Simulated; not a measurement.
# C_O in ScOF (P2_1/c), charge −1, part 2 of 2

Wanted: the geometry of C_O at charge −1 in ScOF (P2_1/c), and the states that it brings. We take a cell of 48 host atoms with 1 O taken out and 1 C put in.

Plane-wave PAW DFT, r2SCAN; relaxation and single points of a defect supercell at fixed charge in a uniform background.

So far: Starting point; Geometry, r2SCAN.

**3. Single point on the relaxed structure**

Level of this step: plane-wave PAW DFT, r2SCAN; single point of a charged defect supercell on the structure relaxed with r2SCAN.

This run also reports how far each state near the gap is spread, and the spin density at the nuclei.

qm1_M1.point/input.yaml reads:

```yaml
crystal:
  checkpoint: "../qm1_M1.relax.run"
  host: checkpoint
total_charge: -1
basis:
  ecutwfc: 500
  xc_grid: 2
hamiltonian:
  xc: r2scan
kpoints:
  mp_grid: { grid: [1, 1, 1] }
magnetization:
  spin_polarized: true
  initial_magnetization: 1
  spin_locking: { lock_magnetization: hard }
scf:
  occupations: { method: fermi_dirac, width: 0.01 }
  max_iter: 100
output:
  forces: true
  eigenvalues: true
  charged_corrections:
    epsilon: [[3.33, 0.0, -0.09], [0.0, 4.06, 0.0], [-0.09, 0.0, 3.96]]
    static_epsilon: [[9.5, 0.0, -0.75], [0.0, 16.21, 0.0], [-0.75, 0.0, 15.08]]
    defect_position: [0.632932, 0.528129, 0.648904]
  eigenstates: { localisation: true }
  populations: true
  efg: {}
checkpoint:
  read: "../qm1_M1.relax.run"
  write: "../qm1_M1.point.run"
  compress: false
  write_wavefunctions: false
  write_every: 100000
```

On the command line:

```
$ dft run input.yaml --threads 4 --pin off --max-ram 6594MiB --backend cpu --events-out ev --progress --plain --runs-dir out
```

Numbers of over 12 decimals in the logs are rounded to 6 here.

The program printed:

```text
[...]
crystal.checkpoint: the structure is that of <dir>, a `relax` run, at its step 9: its result, under r2scan at a charge of -1 e; 48 atoms read, 0 with a starting moment; crystal.structure_sha256 for this input is
[...]
Crystal: 48 atoms, lattice volume = 548.882 Å³
Basis set: ecut = 500 eV, 13947 PW (Γ), exchange–correlation on 144×128×144 points (8 copies of the dense FFT grid, shifted against one another)
Bands: 240, of which v1, the nominal top of the filled ones, is band 192 counted from 1 (191 counted from 0)
Symmetry: 1 space group operations
[...]
k-points: 1
[...]
Stability of the state it starts from, as read at its close in the collinear treatment: not read, because the mixer in use, unlike msr1, does not test its closes by its own steps (another_mixer); its run was given moments
Starting moments: Σ|m| = 1 μB on 48 of 48 sites; this step starts from the density that it was given
[...]
SCF iter   2: F=-56077.150290 eV  HF=-56077.150290 eV  |F-HF|=2.24e-9  |Δ(HF+E_count)|=   2.54e-9  Δρ=8.96e-7 (↑6.92e-7 ↓8.96e-7)  dr2=8.14e-9  dr2_τ=4.56e-11  dr2_m=7.50e-11  M=1.000 μB ∫|m|=1.132 μB  ethr=3.09e-12  ⟨swp⟩=3.0  Hψ=809  notcnv=0
SCF 1 converged in 2 iterations: F = -56077.150290 eV  dr2 = 8.14e-9
[...]
this state was not tested for a lower state beside it, because the mixer in use, unlike msr1, does not test its closes by its own steps (another_mixer; see scf.mixing.algorithm and scf.lower_state_search)
SCF converged after 2 iterations
Magnetization: 1.0000 μB (192.0000 up, 191.0000 down)
Absolute magnetization: 1.1461 μB (∫|ρ↑−ρ↓|, with the PAW one-centre terms)
[...]
Per-site moments (μB) at R_I (Å): [(-0.00124558, 0.863005), (-0.000207997, 0.853650), (-0.000534804, 0.848637), [... 45 left out ...]
Free energy (F): -56077.150290 eV
[...]
Internal energy: -56077.150290 eV  (E = F + TS)
E sigma→0 (E₀):  -56077.150290 eV
Fermi energy:    9.775140 (↑ 10.601468, ↓ 9.775140) eV
[...]
--- Forces (eV/Å), atoms counted from 1 ---
  atom   1  Sc     0.00040270     0.00277745     0.00401744
  atom   2  Sc    -0.00776772    -0.00455462     0.00580987
  [... 4 atoms left out ...]
  atom   7  Sc     0.00004523     0.00727905    -0.01285218
  [... 4 atoms left out ...]
  atom  12  Sc     0.01904443     0.00079933     0.00187785
  [... 3 atoms left out ...]
  atom  16  Sc    -0.00220700    -0.00710833     0.00536930
  atom  17  O      0.00253142    -0.00607674     0.00369734
  [... 2 atoms left out ...]
  atom  20  O     -0.00426798     0.00316987     0.00433224
  atom  21  O     -0.00003499     0.00403569    -0.00916640
  [... 1 atom left out ...]
  atom  23  O     -0.00007050     0.00595681     0.00490259
  [... 8 atoms left out ...]
  atom  32  C     -0.00460606    -0.01775660     0.00551398
  [... 10 atoms left out ...]
  atom  43  F      0.00203294    -0.00204319     0.00035013
  [... 5 atoms left out ...]
  max |Σ_I F_I| component: 9.01e-4 eV/Å
--- PAW observables at the nuclei: V_zz in 10²¹ V/m², potentials from the cell's mean, atoms counted from 1 ---
  atom   1  Sc V_zz =    -3.400935   η = 0.3786   by run symmetry: allowed
            electrostatic potential = -2368.659762 V   contact ρ = 48501.756812 e/Å³   contact ρ_s (e/Å³): all electrons -0.120239, valence -0.124144
  [... 10 lines on atoms farther from the defect left out ...]
  atom   7  Sc V_zz =    +2.146417   η = 0.9220   by run symmetry: allowed
[...]
atom  12  Sc V_zz =    -2.715903   η = 0.5893   by run symmetry: allowed
[...]
atom  16  Sc V_zz =    -3.298777   η = 0.4312   by run symmetry: allowed
[...]
atom  17  O  V_zz =    +1.063418   η = 0.2545   by run symmetry: allowed
[...]
atom  20  O  V_zz =    +1.317467   η = 0.5455   by run symmetry: allowed
[...]
atom  21  O  V_zz =    +0.831011   η = 0.6410   by run symmetry: allowed
[...]
atom  23  O  V_zz =    +0.851133   η = 0.5818   by run symmetry: allowed
[...]
atom  32  C  V_zz =    +5.301832   η = 0.2271   by run symmetry: allowed
[...]
atom  43  F  V_zz =    +3.661906   η = 0.9214   by run symmetry: allowed
[...]
F Makov-Payne    = n/a  (the rows are of the electrons' constant alone; dft place-levels tells what screens the charge)
[...]
--- Band table (eV) ---
[...]
--- Löwdin populations: 48 sites ---
  site symbol       q [e]    m [muB]
     0     Sc      9.8031     0.0024
     1     Sc      9.7061    -0.0005
  [... 4 atoms left out ...]
     6     Sc      9.7826     0.1073
  [... 4 atoms left out ...]
    11     Sc      9.7865     0.0591
  [... 3 atoms left out ...]
    15     Sc      9.8161     0.0125
    16      O      6.7386     0.0384
  [... 2 atoms left out ...]
    19      O      6.7387     0.0425
    20      O      6.7371     0.0067
  [... 1 atom left out ...]
    22      O      6.7253     0.0123
  [... 8 atoms left out ...]
    31      C      4.7776     0.6830
  [... 10 atoms left out ...]
    42      F      7.5116     0.0009
  [... 5 atoms left out ...]
  spilling = 0.002738 (of n_electrons = 383.000000)
```

The job ended after 18 s (4 threads of Arm Neoverse V2, shared host; peak memory 1.4 GiB; 66 s of CPU time).

From eigenstates.tsv, first k-point; energies on the run's zero. The participation number counts the atoms that a state is spread over, of 48; bands count from 0.

```
spin  band  energy (eV)  occupation  participation  largest share on  share
down   185        6.885        1.00           11.1               O29   0.15
down   186        6.909        1.00           14.0               O18   0.14
down   187        6.957        1.00           11.9               O19   0.16
down   188        7.055        1.00           14.8               O28   0.12
down   189        9.113        1.00            3.4               C32   0.52
down   190        9.174        1.00            3.1               C32   0.55
down   191       10.376        0.00            4.0               C32   0.46
down   192       12.266        0.00           16.1              Sc15   0.12
down   193       12.310        0.00           21.9              Sc15   0.09
down   194       12.331        0.00           16.6              Sc13   0.11
down   195       12.474        0.00           14.8              Sc11   0.13
  up   186        6.899        1.00           14.1               O26   0.14
  up   187        6.950        1.00           11.7               O19   0.16
  up   188        7.047        1.00           14.7               O28   0.12
  up   189        8.471        1.00            3.5               C32   0.51
  up   190        8.906        1.00            3.2               C32   0.53
  up   191        8.942        1.00            3.1               C32   0.55
  up   192       12.260        0.00           16.5               Sc2   0.12
  up   193       12.301        0.00           20.8               Sc6   0.11
  up   194       12.320        0.00           17.9               Sc9   0.13
  up   195       12.470        0.00           15.0              Sc11   0.13
  up   196       12.520        0.00           17.0              Sc11   0.12
```

Under r2SCAN at the zone centre alone, the highest filled state is spin down, spread over 3 of 48 atoms, and the lowest empty one, 1.20 eV above it, is spin down, spread over 4 of 48 atoms.

Löwdin populations of the atoms near the centre, and their excess over far atoms of the same element, which can also hold differences between inequivalent host sites (the log counts sites from 0):

| atom | distance from the centre (Å) | electrons | excess |
| --- | --- | --- | --- |
| C32 | 0.09 | 4.778 | - |
| Sc12 | 2.06 | 9.787 | 0.084 |
| Sc7 | 2.11 | 9.783 | 0.080 |
| Sc16 | 2.12 | 9.816 | 0.113 |
| Sc1 | 2.14 | 9.803 | 0.100 |
| O20 | 2.62 | 6.739 | -0.009 |
| O17 | 2.64 | 6.739 | -0.009 |
| F43 | 2.64 | 7.512 | -0.014 |

The largest moments in the atoms' spheres: C32 0.47, Sc7 0.07, O20 0.04, O17 0.04, Sc12 0.04, O23 0.01 μB.

Contact couplings A = (2/3) μ0 ge μB gN μN ρs / (2S h), for each element's most abundant magnetic isotope:

```csv
atom,isotope,distance from the centre (Å),contact spin density (e/Å³),A (MHz)
Sc7,45Sc,2.11,0.833,134.2
Sc12,45Sc,2.06,0.433,69.7
C32,13C,0.09,0.292,48.7
O20,17O,2.62,0.253,-22.7
F47,19F,4.00,0.0355,22.1
F34,19F,3.09,0.0332,20.7
Sc1,45Sc,2.14,-0.120,-19.4
F33,19F,4.02,0.0288,17.9
O17,17O,2.64,0.196,-17.6
F40,19F,2.98,0.0126,7.8
```

From the caveats of place-levels on the r2SCAN run of this state at the zone centre alone, each cut to its opening words:

- charge −1 (1 μB): how wide its charge is, is not read beside other atoms or cores, and a band state would take no correction
- charge −1 (1 μB): its only k-point is the zone centre, where a defect's energies can be off by tenths of an eV or more
- charge −1 (1 μB): its displacements don't fall off away from the defect: farther atoms stand 0.017 Å off the host's places
- charge −1 (1 μB): flagged: stability check not made

**4. Outcome**

| Quantity | Value |
| --- | --- |
| charge | −1 |
| total moment | 1.00 μB, locked in the input |
| energy gained in the first finished relaxation of this state as set up | 2.12 eV, from the randomly displaced start |
| largest displacement from the ideal sites | 0.12 Å |
| neighbours of C32 | Sc 2.08, Sc 2.11, Sc 2.13, Sc 2.15, O 2.63, O 2.63, O 2.66 Å |
| correction by place-levels, image charge and alignment (r2SCAN) | 0.15 eV |
| move of C32 off its site | 0.10 Å |
| highest filled state at the first k-point | spin down, spread over 3 of 48 atoms |
| lowest empty state at the first k-point | 1.20 eV above it, spin down, spread over 4 of 48 atoms |
| largest moment in an atom's sphere | 0.47 μB on C32 |
| largest contact hyperfine coupling | 134 MHz (45Sc, Sc7) |

**Reading.** At charge −1 the cell relaxes by 2.12 eV from its start (a figure that depends in part on that start) in its first finished relaxation; after the last one (r2SCAN) atoms stand up to 0.12 Å from the ideal sites; at the first k-point the highest filled state is spread over 3 of 48 atoms and the lowest empty one lies 1.20 eV above it. place-levels (r2SCAN) holds charge −1 at 1 μB, and puts (0/−1) at 2.67 eV and (−1/−2) at 3.25 eV above the valence top, with a gap of 5.17 eV. The energy fell by 2.119 eV from the randomly displaced start; against the sites as typed, F44 ends farthest off, by 0.12 Å, once the mean shift is taken out. Keep in mind: sampling at the zone centre alone can move energies of charged and open-shell states by tenths of an eV or more in cells of this size; the images are only 8.4 Å apart; r2SCAN makes the gap too small and tends to spread out bound carriers.

[Logs are printed without paths, hosts, clocks, repeated set-up lines and the standing remarks that a program may print on its own settings, such as how far it seeks lower states.]

[Hosts, paths, dates, database ids (printed as entryN), source tags and the programs' standing remarks are cut or masked in the printed files.]

[A defect's name tells the site on which it was built; relaxed atoms can leave that site.]

[For some hosts the program warned that the k-mesh of the response run may be too coarse for force constants and the static dielectric constant; such warnings are not shown here.]
